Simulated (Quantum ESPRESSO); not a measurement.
## GaN under biaxial strain, [001] free

How do the gap, the valleys and the masses of GaN change in a film strained to its substrate, grown along [001]? The cell was relaxed beforehand at this level; its volume lies 2.9 % over that of the starting entry.

Calculated with Quantum ESPRESSO 7.5; DFT PBE, scalar-relativistic, plane waves, PseudoDojo norm-conserving pseudopotentials, table sr-pbe-0.4.1-standard.

Report form: the programs' logs are mostly left out.

### Step 1. Starting point

The structure is cubic, space group F-43m (No. 216). The conventional cell has a = 4.549 Å, b = 4.549 Å, c = 4.549 Å, α = 90.00°, β = 90.00°, γ = 90.00°. Nearest to Ga lie 4 N at 1.97 Å. N has 4 Ga at 1.97 Å nearest. Farther neighbours and most contacts between anions are not listed.

Structure file:

```cif
data_structure
_symmetry_space_group_name_H-M 'P 1'
_symmetry_Int_Tables_number 1
_cell_length_a 3.2170
_cell_length_b 3.2170
_cell_length_c 3.2170
_cell_angle_alpha 60.000
_cell_angle_beta 60.000
_cell_angle_gamma 60.000
_cell_volume 23.54
loop_
_atom_site_label
_atom_site_type_symbol
_atom_site_fract_x
_atom_site_fract_y
_atom_site_fract_z
_atom_site_occupancy
Ga1 Ga 0.00000 0.00000 0.00000 1
N2 N 0.25000 0.25000 0.25000 1
```

### Step 2. Ground state

The ground state of the cell from which the strained cells are made.

The input, scf.in:

```
&control
   calculation = 'scf'
   prefix = 'x'
   outdir = './tmp'
   pseudo_dir = './pseudo'
   tprnfor = .true.
   tstress = .true.
/
&system
   ibrav = 0
   nat = 2
   ntyp = 2
   ecutwfc = 84.0
   occupations = 'fixed'
   nbnd = 11
/
&electrons
   conv_thr = 1.0d-12
   mixing_beta = 0.7
   electron_maxstep = 100
/
ATOMIC_SPECIES
 Ga     69.7230  Ga.upf
 N      14.0070  N.upf
CELL_PARAMETERS angstrom
     0.000000000    2.274735480    2.274735480
     2.274735480    0.000000000    2.274735480
     2.274735480    2.274735480    0.000000000
ATOMIC_POSITIONS crystal
 Ga     0.000000000   0.000000000   0.000000000
 N      0.250000000   0.250000000   0.250000000
K_POINTS automatic
 8 8 8 0 0 0
```

Launch:

```bash
OMP_NUM_THREADS=1 mpirun -n 4 pw.x -nk 4 -in scf.in > scf.out
```

The job ended after 4.8 s (4 MPI ranks of Arm Neoverse V2, shared host; peak memory 0.08 GiB).

Numbers from this step:

```
free energy                  : -2364.1327 eV
energy per atom              : -1182.0664 eV
volume per atom              : 11.77 Å³
pressure                     : 0.015 GPa
gap on the ground-state mesh : 1.575 eV
```

At this level the gap is 1.57 eV on the k-mesh of the self-consistent run, which can miss the band edges.

### Step 3. Cell, strain +0 %

The unstrained member of the series.

Edit scf.in of step 2 so:

```diff
@@ -13,7 +13,8 @@
    ecutwfc = 84.0
-   occupations = 'fixed'
-   nbnd = 11
+   occupations = 'smearing'
+   smearing = 'gaussian'
+   degauss = 0.001
 /
 &electrons
-   conv_thr = 1.0d-12
+   conv_thr = 1.0d-10
    mixing_beta = 0.7
```

It took 4.2 s on 4 MPI ranks; peak memory 0.08 GiB.

The pressure is 0.01 GPa.

The run ends at a pressure of 0.01 GPa.

### Step 4. Band edges, strain +0 %

The curvature is taken from levels at small steps around each extremum, in 13 directions and at two step lengths.

The input, bands.in:

```
&control
  verbosity = 'high'
   calculation = 'bands'
   prefix = 'x'
   outdir = './tmp'
   pseudo_dir = './pseudo'
/
&system
  nbnd = 17
   ibrav = 0
   nat = 2
   ntyp = 2
   ecutwfc = 84.0
   occupations = 'smearing'
   smearing = 'gaussian'
   degauss = 0.001
/
&electrons
  diago_full_acc = .true.
  diago_thr_init = 1.0d-9
   conv_thr = 1.0d-10
   mixing_beta = 0.7
   electron_maxstep = 100
/
ATOMIC_SPECIES
 Ga     69.7230  Ga.upf
 N      14.0070  N.upf
CELL_PARAMETERS angstrom
     0.000000000    2.274735480    2.274735480
     2.274735480    0.000000000    2.274735480
     2.274735480    2.274735480    0.000000000
ATOMIC_POSITIONS crystal
 Ga     0.000000000   0.000000000   0.000000000
 N      0.250000000   0.250000000   0.250000000
K_POINTS crystal
 106
   0.000000000  0.000000000  0.000000000 1
   0.000000000  0.002896283  0.002896283 1
   0.002896283  0.000000000  0.002896283 1
   0.002896283  0.002896283  0.000000000 1
   0.002047981  0.002047981  0.004095963 1
  -0.002047981  0.002047981  0.000000000 1
   0.002047981  0.004095963  0.002047981 1
  -0.002047981  0.000000000  0.002047981 1
      [... 98 more points cut here ...]
```

Launch:

```bash
OMP_NUM_THREADS=1 mpirun -n 4 pw.x -nk 4 -in bands.in > bands.out
```

The job ended after 7.7 s (4 MPI ranks; peak memory 0.09 GiB).

Principal masses from central differences at 0.008 and 0.03 1/Å; none where several bands meet, where no mass tensor could be fitted or where the gap at the point is too small for a parabola; 0.04 and 0.08 1/Å away from Γ, extrapolated to zero step, since the plane-wave count jumps with k. Band extrema:

| band | point | k1 | k2 | k3 | valleys in the zone | degeneracy | E - E_VBM (eV) | direct gap there (eV) | m1 (m_e) | m2 (m_e) | m3 (m_e) | DOS mass of one valley (m_e) | conductivity mass (m_e) | non-parabolicity (1/eV) |
| --- | --- | --- | --- | --- | --- | --- | --- | --- | --- | --- | --- | --- | --- | --- |
| conduction | Γ | 0 | 0 | 0 | 1 | 1 | 1.575 | 1.575 | 0.144 | 0.144 | 0.144 | 0.144 | 0.144 | - |
| valence | Γ | 0 | 0 | 0 | 1 | 3 | 0 | 1.575 | - | - | - | - | - | - |

The gap is 1.575 eV. Spin–orbit coupling, left out, would remix the top valence bands.

### Step 5. Cell, strain -0.5 %

The strain in the plane is imposed. The free axis is adjusted in a few runs until its stress vanishes, with the ions relaxed where symmetry leaves them free; the last run is shown.

The cell differs from the one that the last finished run ended in (c 3.217 → 3.201 Å, γ 60.0 → 59.7°).

Edit scf.in of step 3 so:

```diff
@@ -26,5 +26,5 @@
 CELL_PARAMETERS angstrom
-     0.000000000    2.274735480    2.274735480
-     2.274735480    0.000000000    2.274735480
-     2.274735480    2.274735480    0.000000000
+     0.000000000    2.263361803    2.286580848
+     2.263361803    0.000000000    2.286580848
+     2.263361803    2.263361803    0.000000000
 ATOMIC_POSITIONS crystal
```

Launch:

```bash
OMP_NUM_THREADS=1 mpirun -n 4 pw.x -nk 4 -in scf.in > scf.out
```

The job ended after 6.4 s (4 MPI ranks; peak memory 0.19 GiB).

With a free strain of +0.52 %, built into this cell, the stress on the free axis is gone.

### Step 6. Band edges, strain -0.5 %

The input, bands.in:

```
&control
  verbosity = 'high'
   calculation = 'bands'
   prefix = 'x'
   outdir = './tmp'
   pseudo_dir = './pseudo'
/
&system
  nbnd = 17
   ibrav = 0
   nat = 2
   ntyp = 2
   ecutwfc = 84.0
   occupations = 'smearing'
   smearing = 'gaussian'
   degauss = 0.001
/
&electrons
  diago_full_acc = .true.
  diago_thr_init = 1.0d-9
   conv_thr = 1.0d-10
   mixing_beta = 0.7
   electron_maxstep = 100
/
ATOMIC_SPECIES
 Ga     69.7230  Ga.upf
 N      14.0070  N.upf
CELL_PARAMETERS angstrom
     0.000000000    2.263361803    2.286580848
     2.263361803    0.000000000    2.286580848
     2.263361803    2.263361803    0.000000000
ATOMIC_POSITIONS crystal
 Ga     0.000000000   0.000000000   0.000000000
 N      0.250000000   0.250000000   0.250000000
K_POINTS crystal
 106
   0.000000000  0.000000000  0.000000000 1
   0.000000000  0.002881802  0.002881802 1
   0.002881802  0.000000000  0.002881802 1
   0.002911365  0.002911365  0.000000000 1
   0.002037742  0.002037742  0.004075483 1
  -0.002037742  0.002037742  0.000000000 1
   0.002058646  0.004096388  0.002037742 1
  -0.002058646 -0.000020904  0.002037742 1
      [... 98 more points cut here ...]
```

Launch:

```bash
OMP_NUM_THREADS=1 mpirun -n 4 pw.x -nk 4 -in bands.in > bands.out
```

The job ended after 8.1 s (4 MPI ranks; peak memory 0.19 GiB; 32 s of CPU time).

Principal masses from central differences at 0.008 and 0.03 1/Å; none where several bands meet, where no mass tensor could be fitted or where the gap at the point is too small for a parabola; 0.04 and 0.08 1/Å away from Γ, extrapolated to zero step, since the plane-wave count jumps with k. Band extrema:

| band | point | k1 | k2 | k3 | valleys in the zone | degeneracy | E - E_VBM (eV) | direct gap there (eV) | m1 (m_e) | m2 (m_e) | m3 (m_e) | DOS mass of one valley (m_e) | conductivity mass (m_e) | non-parabolicity (1/eV) |
| --- | --- | --- | --- | --- | --- | --- | --- | --- | --- | --- | --- | --- | --- | --- |
| conduction | Γ | 0 | 0 | 0 | 1 | 1 | 1.59 | 1.59 | 0.145 | 0.145 | 0.148 | 0.146 | 0.146 | - |
| valence | Γ | 0 | 0 | 0 | 1 | 2 | 0 | 1.59 | - | - | - | - | - | - |

The gap is 1.590 eV, +15 meV against the first member of the series.

### Step 7. Cell, strain +0.5 %

The cell differs from the one that the last finished run ended in (c 3.201 → 3.233 Å, α 60.2 → 59.8°, β 60.2 → 59.8°, γ 59.7 → 60.3°; other edges change by under 0.2 %).

Edit scf.in of step 5 so:

```diff
@@ -26,5 +26,5 @@
 CELL_PARAMETERS angstrom
-     0.000000000    2.263361803    2.286580848
-     2.263361803    0.000000000    2.286580848
-     2.263361803    2.263361803    0.000000000
+     0.000000000    2.286109157    2.262890112
+     2.286109157    0.000000000    2.262890112
+     2.286109157    2.286109157    0.000000000
 ATOMIC_POSITIONS crystal
```

Launch:

```bash
OMP_NUM_THREADS=1 mpirun -n 4 pw.x -nk 4 -in scf.in > scf.out
```

Elapsed: 6.9 s, on 4 MPI ranks; peak memory 0.19 GiB.

With a free strain of -0.52 %, built into this cell, the stress on the free axis is gone.

### Step 8. Band edges, strain +0.5 %

The input, bands.in:

```
&control
  verbosity = 'high'
   calculation = 'bands'
   prefix = 'x'
   outdir = './tmp'
   pseudo_dir = './pseudo'
/
&system
  nbnd = 17
   ibrav = 0
   nat = 2
   ntyp = 2
   ecutwfc = 84.0
   occupations = 'smearing'
   smearing = 'gaussian'
   degauss = 0.001
/
&electrons
  diago_full_acc = .true.
  diago_thr_init = 1.0d-9
   conv_thr = 1.0d-10
   mixing_beta = 0.7
   electron_maxstep = 100
/
ATOMIC_SPECIES
 Ga     69.7230  Ga.upf
 N      14.0070  N.upf
CELL_PARAMETERS angstrom
     0.000000000    2.286109157    2.262890112
     2.286109157    0.000000000    2.262890112
     2.286109157    2.286109157    0.000000000
ATOMIC_POSITIONS crystal
 Ga     0.000000000   0.000000000   0.000000000
 N      0.250000000   0.250000000   0.250000000
K_POINTS crystal
 106
   0.000000000  0.000000000  0.000000000 1
   0.000000000  0.002910765  0.002910765 1
   0.002910765  0.000000000  0.002910765 1
   0.002881201  0.002881201  0.000000000 1
   0.002058221  0.002058221  0.004116443 1
  -0.002058221  0.002058221  0.000000000 1
   0.002037317  0.004095538  0.002058221 1
  -0.002037317  0.000020904  0.002058221 1
      [... 98 more points cut here ...]
```

Launch:

```bash
OMP_NUM_THREADS=1 mpirun -n 4 pw.x -nk 4 -in bands.in > bands.out
```

Elapsed: 8.4 s, on 4 MPI ranks; peak memory 0.19 GiB.

Principal masses from central differences at 0.008 and 0.03 1/Å; none where several bands meet, where no mass tensor could be fitted or where the gap at the point is too small for a parabola; 0.04 and 0.08 1/Å away from Γ, extrapolated to zero step, since the plane-wave count jumps with k; none for the valence maximum, since another band lies close below it and the curvature changes within a few kT or between the two step lengths. Band extrema:

| band | point | k1 | k2 | k3 | valleys in the zone | degeneracy | E - E_VBM (eV) | direct gap there (eV) | m1 (m_e) | m2 (m_e) | m3 (m_e) | DOS mass of one valley (m_e) | conductivity mass (m_e) | non-parabolicity (1/eV) |
| --- | --- | --- | --- | --- | --- | --- | --- | --- | --- | --- | --- | --- | --- | --- |
| conduction | Γ | 0 | 0 | 0 | 1 | 1 | 1.513 | 1.513 | 0.14 | 0.142 | 0.142 | 0.141 | 0.141 | - |
| valence | Γ | 0 | 0 | 0 | 1 | 1 | 0 | 1.513 | - | - | - | - | - | - |

The gap is 1.513 eV, -62 meV against the first member of the series.

### Step 9. Cell, strain -1 %

The cell differs from the one that the last finished run ended in (c 3.233 → 3.185 Å, α 59.8 → 60.3°, β 59.8 → 60.3°, γ 60.3 → 59.3°; other edges change by under 0.2 %).

Edit scf.in of step 7 so:

```diff
@@ -26,5 +26,5 @@
 CELL_PARAMETERS angstrom
-     0.000000000    2.286109157    2.262890112
-     2.286109157    0.000000000    2.262890112
-     2.286109157    2.286109157    0.000000000
+     0.000000000    2.251988125    2.298200350
+     2.251988125    0.000000000    2.298200350
+     2.251988125    2.251988125    0.000000000
 ATOMIC_POSITIONS crystal
```

Launch:

```bash
OMP_NUM_THREADS=1 mpirun -n 4 pw.x -nk 4 -in scf.in > scf.out
```

Run time: 6.8 s. Hardware: 4 MPI ranks; peak memory 0.19 GiB; 27 s of CPU time.

With a free strain of +1.03 %, built into this cell, the stress on the free axis is gone.

### Step 10. Band edges, strain -1 %

The input, bands.in:

```
&control
  verbosity = 'high'
   calculation = 'bands'
   prefix = 'x'
   outdir = './tmp'
   pseudo_dir = './pseudo'
/
&system
  nbnd = 17
   ibrav = 0
   nat = 2
   ntyp = 2
   ecutwfc = 84.0
   occupations = 'smearing'
   smearing = 'gaussian'
   degauss = 0.001
/
&electrons
  diago_full_acc = .true.
  diago_thr_init = 1.0d-9
   conv_thr = 1.0d-10
   mixing_beta = 0.7
   electron_maxstep = 100
/
ATOMIC_SPECIES
 Ga     69.7230  Ga.upf
 N      14.0070  N.upf
CELL_PARAMETERS angstrom
     0.000000000    2.251988125    2.298200350
     2.251988125    0.000000000    2.298200350
     2.251988125    2.251988125    0.000000000
ATOMIC_POSITIONS crystal
 Ga     0.000000000   0.000000000   0.000000000
 N      0.250000000   0.250000000   0.250000000
K_POINTS crystal
 106
   0.000000000  0.000000000  0.000000000 1
   0.000000000  0.002867320  0.002867320 1
   0.002867320  0.000000000  0.002867320 1
   0.002926160  0.002926160  0.000000000 1
   0.002027502  0.002027502  0.004055003 1
  -0.002027502  0.002027502  0.000000000 1
   0.002069107  0.004096609  0.002027502 1
  -0.002069107 -0.000041606  0.002027502 1
      [... 98 more points cut here ...]
```

Launch:

```bash
OMP_NUM_THREADS=1 mpirun -n 4 pw.x -nk 4 -in bands.in > bands.out
```

The job ended after 8.7 s (4 MPI ranks; peak memory 0.19 GiB; 35 s of CPU time).

Principal masses from central differences at 0.008 and 0.03 1/Å; none where several bands meet, where no mass tensor could be fitted or where the gap at the point is too small for a parabola; 0.04 and 0.08 1/Å away from Γ, extrapolated to zero step, since the plane-wave count jumps with k. Band extrema:

| band | point | k1 | k2 | k3 | valleys in the zone | degeneracy | E - E_VBM (eV) | direct gap there (eV) | m1 (m_e) | m2 (m_e) | m3 (m_e) | DOS mass of one valley (m_e) | conductivity mass (m_e) | non-parabolicity (1/eV) |
| --- | --- | --- | --- | --- | --- | --- | --- | --- | --- | --- | --- | --- | --- | --- |
| conduction | Γ | 0 | 0 | 0 | 1 | 1 | 1.605 | 1.605 | 0.147 | 0.147 | 0.152 | 0.149 | 0.149 | - |
| valence | Γ | 0 | 0 | 0 | 1 | 2 | 0 | 1.605 | - | - | - | - | - | - |

The gap is 1.605 eV, +30 meV against the first member of the series.

### Step 11. Cell, strain +1 %

The cell differs from the one that the last finished run ended in (c 3.185 → 3.249 Å, α 60.3 → 59.7°, β 60.3 → 59.7°, γ 59.3 → 60.7°; other edges change by under 0.2 %).

Edit scf.in of step 9 so:

```diff
@@ -26,5 +26,5 @@
 CELL_PARAMETERS angstrom
-     0.000000000    2.251988125    2.298200350
-     2.251988125    0.000000000    2.298200350
-     2.251988125    2.251988125    0.000000000
+     0.000000000    2.297482835    2.250957874
+     2.297482835    0.000000000    2.250957874
+     2.297482835    2.297482835    0.000000000
 ATOMIC_POSITIONS crystal
```

Launch:

```bash
OMP_NUM_THREADS=1 mpirun -n 4 pw.x -nk 4 -in scf.in > scf.out
```

It took 6.5 s on 4 MPI ranks; peak memory 0.19 GiB.

With a free strain of -1.04 %, built into this cell, the stress on the free axis is gone.

### Step 12. Band edges, strain +1 %

The input, bands.in:

```
&control
  verbosity = 'high'
   calculation = 'bands'
   prefix = 'x'
   outdir = './tmp'
   pseudo_dir = './pseudo'
/
&system
  nbnd = 17
   ibrav = 0
   nat = 2
   ntyp = 2
   ecutwfc = 84.0
   occupations = 'smearing'
   smearing = 'gaussian'
   degauss = 0.001
/
&electrons
  diago_full_acc = .true.
  diago_thr_init = 1.0d-9
   conv_thr = 1.0d-10
   mixing_beta = 0.7
   electron_maxstep = 100
/
ATOMIC_SPECIES
 Ga     69.7230  Ga.upf
 N      14.0070  N.upf
CELL_PARAMETERS angstrom
     0.000000000    2.297482835    2.250957874
     2.297482835    0.000000000    2.250957874
     2.297482835    2.297482835    0.000000000
ATOMIC_POSITIONS crystal
 Ga     0.000000000   0.000000000   0.000000000
 N      0.250000000   0.250000000   0.250000000
K_POINTS crystal
 106
   0.000000000  0.000000000  0.000000000 1
   0.000000000  0.002925246  0.002925246 1
   0.002925246  0.000000000  0.002925246 1
   0.002866009  0.002866009  0.000000000 1
   0.002068461  0.002068461  0.004136923 1
  -0.002068461  0.002068461  0.000000000 1
   0.002026574  0.004095035  0.002068461 1
  -0.002026574  0.000041887  0.002068461 1
      [... 98 more points cut here ...]
```

Launch:

```bash
OMP_NUM_THREADS=1 mpirun -n 4 pw.x -nk 4 -in bands.in > bands.out
```

It took 9.1 s on 4 MPI ranks; peak memory 0.19 GiB.

Principal masses from central differences at 0.008 and 0.03 1/Å; none where several bands meet, where no mass tensor could be fitted or where the gap at the point is too small for a parabola; 0.04 and 0.08 1/Å away from Γ, extrapolated to zero step, since the plane-wave count jumps with k; none for the valence maximum, since another band lies close below it and the curvature changes within a few kT or between the two step lengths. Band extrema:

| band | point | k1 | k2 | k3 | valleys in the zone | degeneracy | E - E_VBM (eV) | direct gap there (eV) | m1 (m_e) | m2 (m_e) | m3 (m_e) | DOS mass of one valley (m_e) | conductivity mass (m_e) | non-parabolicity (1/eV) |
| --- | --- | --- | --- | --- | --- | --- | --- | --- | --- | --- | --- | --- | --- | --- |
| conduction | Γ | 0 | 0 | 0 | 1 | 1 | 1.453 | 1.453 | 0.135 | 0.141 | 0.141 | 0.139 | 0.139 | - |
| valence | Γ | 0 | 0 | 0 | 1 | 1 | 0 | 1.453 | - | - | - | - | - | - |

The gap is 1.453 eV, -122 meV against the first member of the series.

### Step 13. Cell, strain -1.5 %

The cell differs from the one that the last finished run ended in (c 3.249 → 3.169 Å, α 59.7 → 60.5°, β 59.7 → 60.5°, γ 60.7 → 59.0°; other edges change by under 0.2 %).

Edit scf.in of step 11 so:

```diff
@@ -26,5 +26,5 @@
 CELL_PARAMETERS angstrom
-     0.000000000    2.297482835    2.250957874
-     2.297482835    0.000000000    2.250957874
-     2.297482835    2.297482835    0.000000000
+     0.000000000    2.240614448    2.309576612
+     2.240614448    0.000000000    2.309576612
+     2.240614448    2.240614448    0.000000000
 ATOMIC_POSITIONS crystal
```

Launch:

```bash
OMP_NUM_THREADS=1 mpirun -n 4 pw.x -nk 4 -in scf.in > scf.out
```

The job ended after 6.9 s (4 MPI ranks; peak memory 0.19 GiB; 27 s of CPU time).

With a free strain of +1.53 %, built into this cell, the stress on the free axis is gone.

### Step 14. Band edges, strain -1.5 %

The input, bands.in:

```
&control
  verbosity = 'high'
   calculation = 'bands'
   prefix = 'x'
   outdir = './tmp'
   pseudo_dir = './pseudo'
/
&system
  nbnd = 17
   ibrav = 0
   nat = 2
   ntyp = 2
   ecutwfc = 84.0
   occupations = 'smearing'
   smearing = 'gaussian'
   degauss = 0.001
/
&electrons
  diago_full_acc = .true.
  diago_thr_init = 1.0d-9
   conv_thr = 1.0d-10
   mixing_beta = 0.7
   electron_maxstep = 100
/
ATOMIC_SPECIES
 Ga     69.7230  Ga.upf
 N      14.0070  N.upf
CELL_PARAMETERS angstrom
     0.000000000    2.240614448    2.309576612
     2.240614448    0.000000000    2.309576612
     2.240614448    2.240614448    0.000000000
ATOMIC_POSITIONS crystal
 Ga     0.000000000   0.000000000   0.000000000
 N      0.250000000   0.250000000   0.250000000
K_POINTS crystal
 106
   0.000000000  0.000000000  0.000000000 1
   0.000000000  0.002852839  0.002852839 1
   0.002852839  0.000000000  0.002852839 1
   0.002940644  0.002940644  0.000000000 1
   0.002017262  0.002017262  0.004034523 1
  -0.002017262  0.002017262  0.000000000 1
   0.002079350  0.004096611  0.002017262 1
  -0.002079350 -0.000062088  0.002017262 1
      [... 98 more points cut here ...]
```

Launch:

```bash
OMP_NUM_THREADS=1 mpirun -n 4 pw.x -nk 4 -in bands.in > bands.out
```

Elapsed: 10 s, on 4 MPI ranks; peak memory 0.19 GiB.

Principal masses from central differences at 0.008 and 0.03 1/Å; none where several bands meet, where no mass tensor could be fitted or where the gap at the point is too small for a parabola; 0.04 and 0.08 1/Å away from Γ, extrapolated to zero step, since the plane-wave count jumps with k. Band extrema:

| band | point | k1 | k2 | k3 | valleys in the zone | degeneracy | E - E_VBM (eV) | direct gap there (eV) | m1 (m_e) | m2 (m_e) | m3 (m_e) | DOS mass of one valley (m_e) | conductivity mass (m_e) | non-parabolicity (1/eV) |
| --- | --- | --- | --- | --- | --- | --- | --- | --- | --- | --- | --- | --- | --- | --- |
| conduction | Γ | 0 | 0 | 0 | 1 | 1 | 1.621 | 1.621 | 0.149 | 0.149 | 0.156 | 0.151 | 0.151 | - |
| valence | Γ | 0 | 0 | 0 | 1 | 2 | 0 | 1.621 | - | - | - | - | - | - |

The gap is 1.621 eV, +46 meV against the first member of the series.

(Continued in part 2 of 2.)

[Launcher and loader lines and one remark on files are left out of these logs.]

[Logs are printed without paths, hosts, clocks, repeated set-up lines and the standing remarks that a program may print on its own settings, such as how far it seeks lower states.]

[Hosts, paths, dates, database ids (printed as entryN), source tags and the programs' standing remarks are cut or masked in the printed files.]
